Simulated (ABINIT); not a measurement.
# CsH (Pm-3m): one start, several treatments of the self-energy, part 3 of 3

How much does the gap of CsH (Pm-3m) depend on the approximation to the self-energy?

ABINIT 10.8.3.22 (patched build); LDA and many-body steps on it, plane waves. Known limits of the many-body steps: not at the basis limit; no spin-orbit coupling; coarse k mesh.

So far. Step 10 (One-shot Hartree-Fock): Against G0W0 in ABINIT (4×4×4 mesh, 47 bands, screening to 122.5 eV, Godby-Needs plasmon pole), the gap moves by +5.394 eV. Step 12 (G0W0, contour deformation): Against G0W0 in ABINIT (4×4×4 mesh, 47 bands, screening to 122.5 eV, Godby-Needs plasmon pole), the gap moves by −0.164 eV.

**13. Screening, 4×4×4 mesh, 47 bands, screening to 122.5 eV**

This step: RPA screening on LDA, plane waves, norm-conserving pseudopotentials.

run.abi reads:

```
acell 3*1.0 Angstrom
rprim 
  3.818408540000 0.000000000000 0.000000000000
  0.000000000000 3.818408540000 0.000000000000
  0.000000000000 0.000000000000 3.818408540000
ntypat 2
znucl 55 1
natom 2
typat 1 2
xred 
  0.000000000000 0.000000000000 0.000000000000
  0.500000000000 0.500000000000 0.500000000000
pp_dirpath "pseudos"
pseudos "Cs.upf, H.upf"
ecut 31
ngkpt 4 4 4
nshiftk 1
shiftk 0 0 0
kptopt 1
chksymbreak 0
istwfk *1
occopt 1
irdwfk 1
optdriver 3
nband 47
ecuteps 4.5
inclvkb 2
awtr 1
symchi 1
gwcalctyp 1
nfreqre 0
nfreqim 16
indata_prefix "in"
outdata_prefix "out"
tmpdata_prefix "tmp"
```

Started as:

```sh
$ abinit run.abi > log
```

Numbers of over 12 decimals in the logs are rounded to 6 here.

The log of the run:

```text
.Version 10.8.3.22 of ABINIT. v10.8.2 released Aug 2026.

 Symmetries : space group Pm -3 m (#221); Bravais cP (primitive cubic)
[... echo of the input left out ...]
== DATASET  1 ==================================================================
-   mpi_nproc: 1, omp_nthreads: -1 (-1 if OMP is not activated)

--- !DatasetInfo
iteration_state: {dtset: 1, }
dimensions: {natom: 2, nkpt: 10, mband: 47, nsppol: 1, nspinor: 1, nspden: 1, mpw: 3136, }
cutoff_energies: {ecut:  31.0, pawecutdg:  -1.0, }
[...]
No. of calculated frequencies >  15, stop printing
 For q-point:  0.000010 0.000020 0.000030
  dielectric constant =   3.8346
  dielectric constant without local fields =   4.3581

  Average fulfillment of the sum rule on Im[epsilon] for q-point    1 :     72.60  [%]
[... wings left out ...]
  q-point number  2        q = ( 0.250000, 0.000000, 0.000000) [r.l.u.]
--------------------------------------------------------------------------------
[... chi0 elements left out ...]
  [... further frequencies ...]

 No. of calculated frequencies >  15, stop printing
  Average fulfillment of the sum rule on Im[epsilon] for q-point    2 :     96.11  [%]

 [... 8 further q-points ...]
```

Elapsed: 34 s, on 1 MPI rank of Arm Neoverse V2, shared host; peak memory 0.22 GiB.

This step gave:

```
ε∞ with local fields, on this mesh, along the program's q direction : 3.835
the same without local fields                                       : 4.358
plasma frequency                                                    : 15.74 eV
plane waves in the screening matrix                                 : 171
```

**14. G0W0, analytic continuation**

This step: G0W0 on LDA, plane waves, norm-conserving pseudopotentials.

run.abi: that of step 13 with these lines changed.

```diff
@@ -23,11 +23,20 @@
 irdwfk 1
-optdriver 3
+optdriver 4
 nband 47
+gwcalctyp 1
+ecutsigx 31
+symsigma 1
+nkptgw 3
+kptgw 
+  0.5000000000 0.5000000000 0.5000000000
+  0.5000000000 0.0000000000 0.0000000000
+  0.0000000000 0.0000000000 0.0000000000
+bdgw 
+  2 8
+  3 7
+  2 7
 ecuteps 4.5
-inclvkb 2
-awtr 1
-symchi 1
-gwcalctyp 1
-nfreqre 0
-nfreqim 16
+irdscr 1
+nomegasi 12
+omegasimax 25 eV
 indata_prefix "in"
```

Started as:

```sh
$ abinit run.abi > log
```

The log of the run:

```text
.Version 10.8.3.22 of ABINIT. v10.8.2 released Aug 2026.

 Symmetries : space group Pm -3 m (#221); Bravais cP (primitive cubic)
[... echo of the input left out ...]
== DATASET  1 ==================================================================
-   mpi_nproc: 1, omp_nthreads: -1 (-1 if OMP is not activated)

--- !DatasetInfo
iteration_state: {dtset: 1, }
dimensions: {natom: 2, nkpt: 10, mband: 47, nsppol: 1, nspinor: 1, nspden: 1, mpw: 3136, }
cutoff_energies: {ecut:  31.0, pawecutdg:  -1.0, }
[...]
Band     E0 <VxcDFT>   SigX SigC(E0)      Z dSigC/dE  Sig(E)    E-E0       E
[...]
7   1.957  -8.498  -3.789  -3.339   0.802  -0.247  -7.418   1.080   3.038
        7   0.000   0.000   0.000  -0.002  -0.001  -0.002  -0.004  -0.004  -0.004

== END DATASET(S) ==============================================================
================================================================================

 -outvars: echo values of variables after computation  --------
           etotal      0.0000000000E+00
            nband          47
             nkpt          10
          spgroup         221
 [... the other variables as echoed above ...]

 Calculation completed.
```

Elapsed: 15 s, on 1 MPI rank; peak memory 0.3 GiB.

Numbers from this step:

- G0W0 gap on the points computed: 4.141 eV
- starting gap on the mesh: 2.297 eV
- k of the valence top: 0.5, 0.5, 0.5
- k of the conduction bottom: 0.5, 0, 0
- least direct G0W0 gap on the computed points: 4.311 eV

Against G0W0 in ABINIT (4×4×4 mesh, 47 bands, screening to 122.5 eV, Godby-Needs plasmon pole), the gap moves by −0.137 eV.

**15. Side by side**

Times are wall times on 1 MPI rank of Arm Neoverse V2, shared host, good to a factor of about two. A run's time includes the screening step that it read.

```
                                     run   mesh  bands  screening cutoff (eV)  DFT gap (eV)  gap on the mesh (eV)  direct (eV)  ε∞ used   time
          G0W0, Godby-Needs plasmon pole  4×4×4     47                  122.5         2.297                 4.278        4.417     3.83   28 s
      G0W0, Hybertsen-Louie plasmon pole  4×4×4     47                  122.5         2.297                 4.459        4.571     3.83   27 s
G0W0, von der Linden-Horsch plasmon pole  4×4×4     47                  122.5         2.297                 4.358        4.495     3.83   20 s
          G0W0, Engel-Farid plasmon pole  4×4×4     47                  122.5         2.297                 4.206        4.358     3.83   20 s
                            one-shot SEX  4×4×4     47                  122.5         2.297                 3.451        3.732     3.83   16 s
                         one-shot COHSEX  4×4×4     47                  122.5         2.297                 5.195        5.410     3.83   16 s
                   one-shot Hartree-Fock  4×4×4      -                      -         2.297                 9.672        9.675        -  2.3 s
               G0W0, contour deformation  4×4×4     47                  122.5         2.297                 4.114        4.268     3.85   32 s
             G0W0, analytic continuation  4×4×4     47                  122.5         2.297                 4.141        4.311     3.83   49 s
```

**16. Summary of results**

- G0W0, Godby-Needs plasmon pole: 4.278 eV
- G0W0, Hybertsen-Louie plasmon pole: 4.459 eV
- G0W0, von der Linden-Horsch plasmon pole: 4.358 eV
- G0W0, Engel-Farid plasmon pole: 4.206 eV
- one-shot SEX: 3.451 eV
- one-shot COHSEX: 5.195 eV
- one-shot Hartree-Fock: 9.672 eV
- G0W0, contour deformation: 4.114 eV
- G0W0, analytic continuation: 4.141 eV
- known limits: not at the basis limit; no spin-orbit coupling; coarse k mesh

**Reading.** G0W0, Hybertsen-Louie plasmon pole: +0.181 eV against G0W0, Godby-Needs plasmon pole. G0W0, von der Linden-Horsch plasmon pole: +0.080 eV against G0W0, Godby-Needs plasmon pole. G0W0, Engel-Farid plasmon pole: −0.072 eV against G0W0, Godby-Needs plasmon pole. One-shot SEX: −0.827 eV against G0W0, Godby-Needs plasmon pole. One-shot COHSEX: +0.917 eV against G0W0, Godby-Needs plasmon pole. One-shot Hartree-Fock: +5.394 eV against G0W0, Godby-Needs plasmon pole. G0W0, contour deformation: −0.164 eV against G0W0, Godby-Needs plasmon pole. G0W0, analytic continuation: −0.137 eV against G0W0, Godby-Needs plasmon pole. Bare exchange alone opens the gap to 9.67 eV; against G0W0, correlation takes back 5.39 eV. Static COHSEX lies above G0W0: it lacks the factor Z and overstates the Coulomb hole of the filled states. Bands and cutoff are finite, so the gap is not at the basis limit. The miss can reach some tenths of an eV and take either sign; the mesh is an error of its own. In the G0W0 runs levels were corrected at 3 k points alone, so a gap called «on the mesh» is the least over those, and an edge elsewhere would be missed. The 4×4×4 mesh is coarse for this cell, which bears on the long-range parts of exchange and screening. The many-body steps are scalar-relativistic: spin-orbit coupling is not in them.

[Paths, hosts, dates, memory and timing lines, banners, echoed tables and standing remarks are left out of the program output.]

[Logs are printed without paths, hosts, clocks, repeated set-up lines and the standing remarks that a program may print on its own settings, such as how far it seeks lower states.]

[Runs of the session that timed out or met a known fault of the program may be left out.]

[Hosts, paths, dates, database ids (printed as entryN), source tags and the programs' standing remarks are cut or masked in the printed files.]

[G0W0 gaps are taken among the corrected bands and points alone; a level outside them can change the order at an edge.]

[Where the unnamed code stands beside ABINIT at settings called matched, ABINIT's density can come from a denser mesh and the files from another edition; pairs whose starting gaps differed by over 0.03 eV were left out, so agreement reads better than it is.]
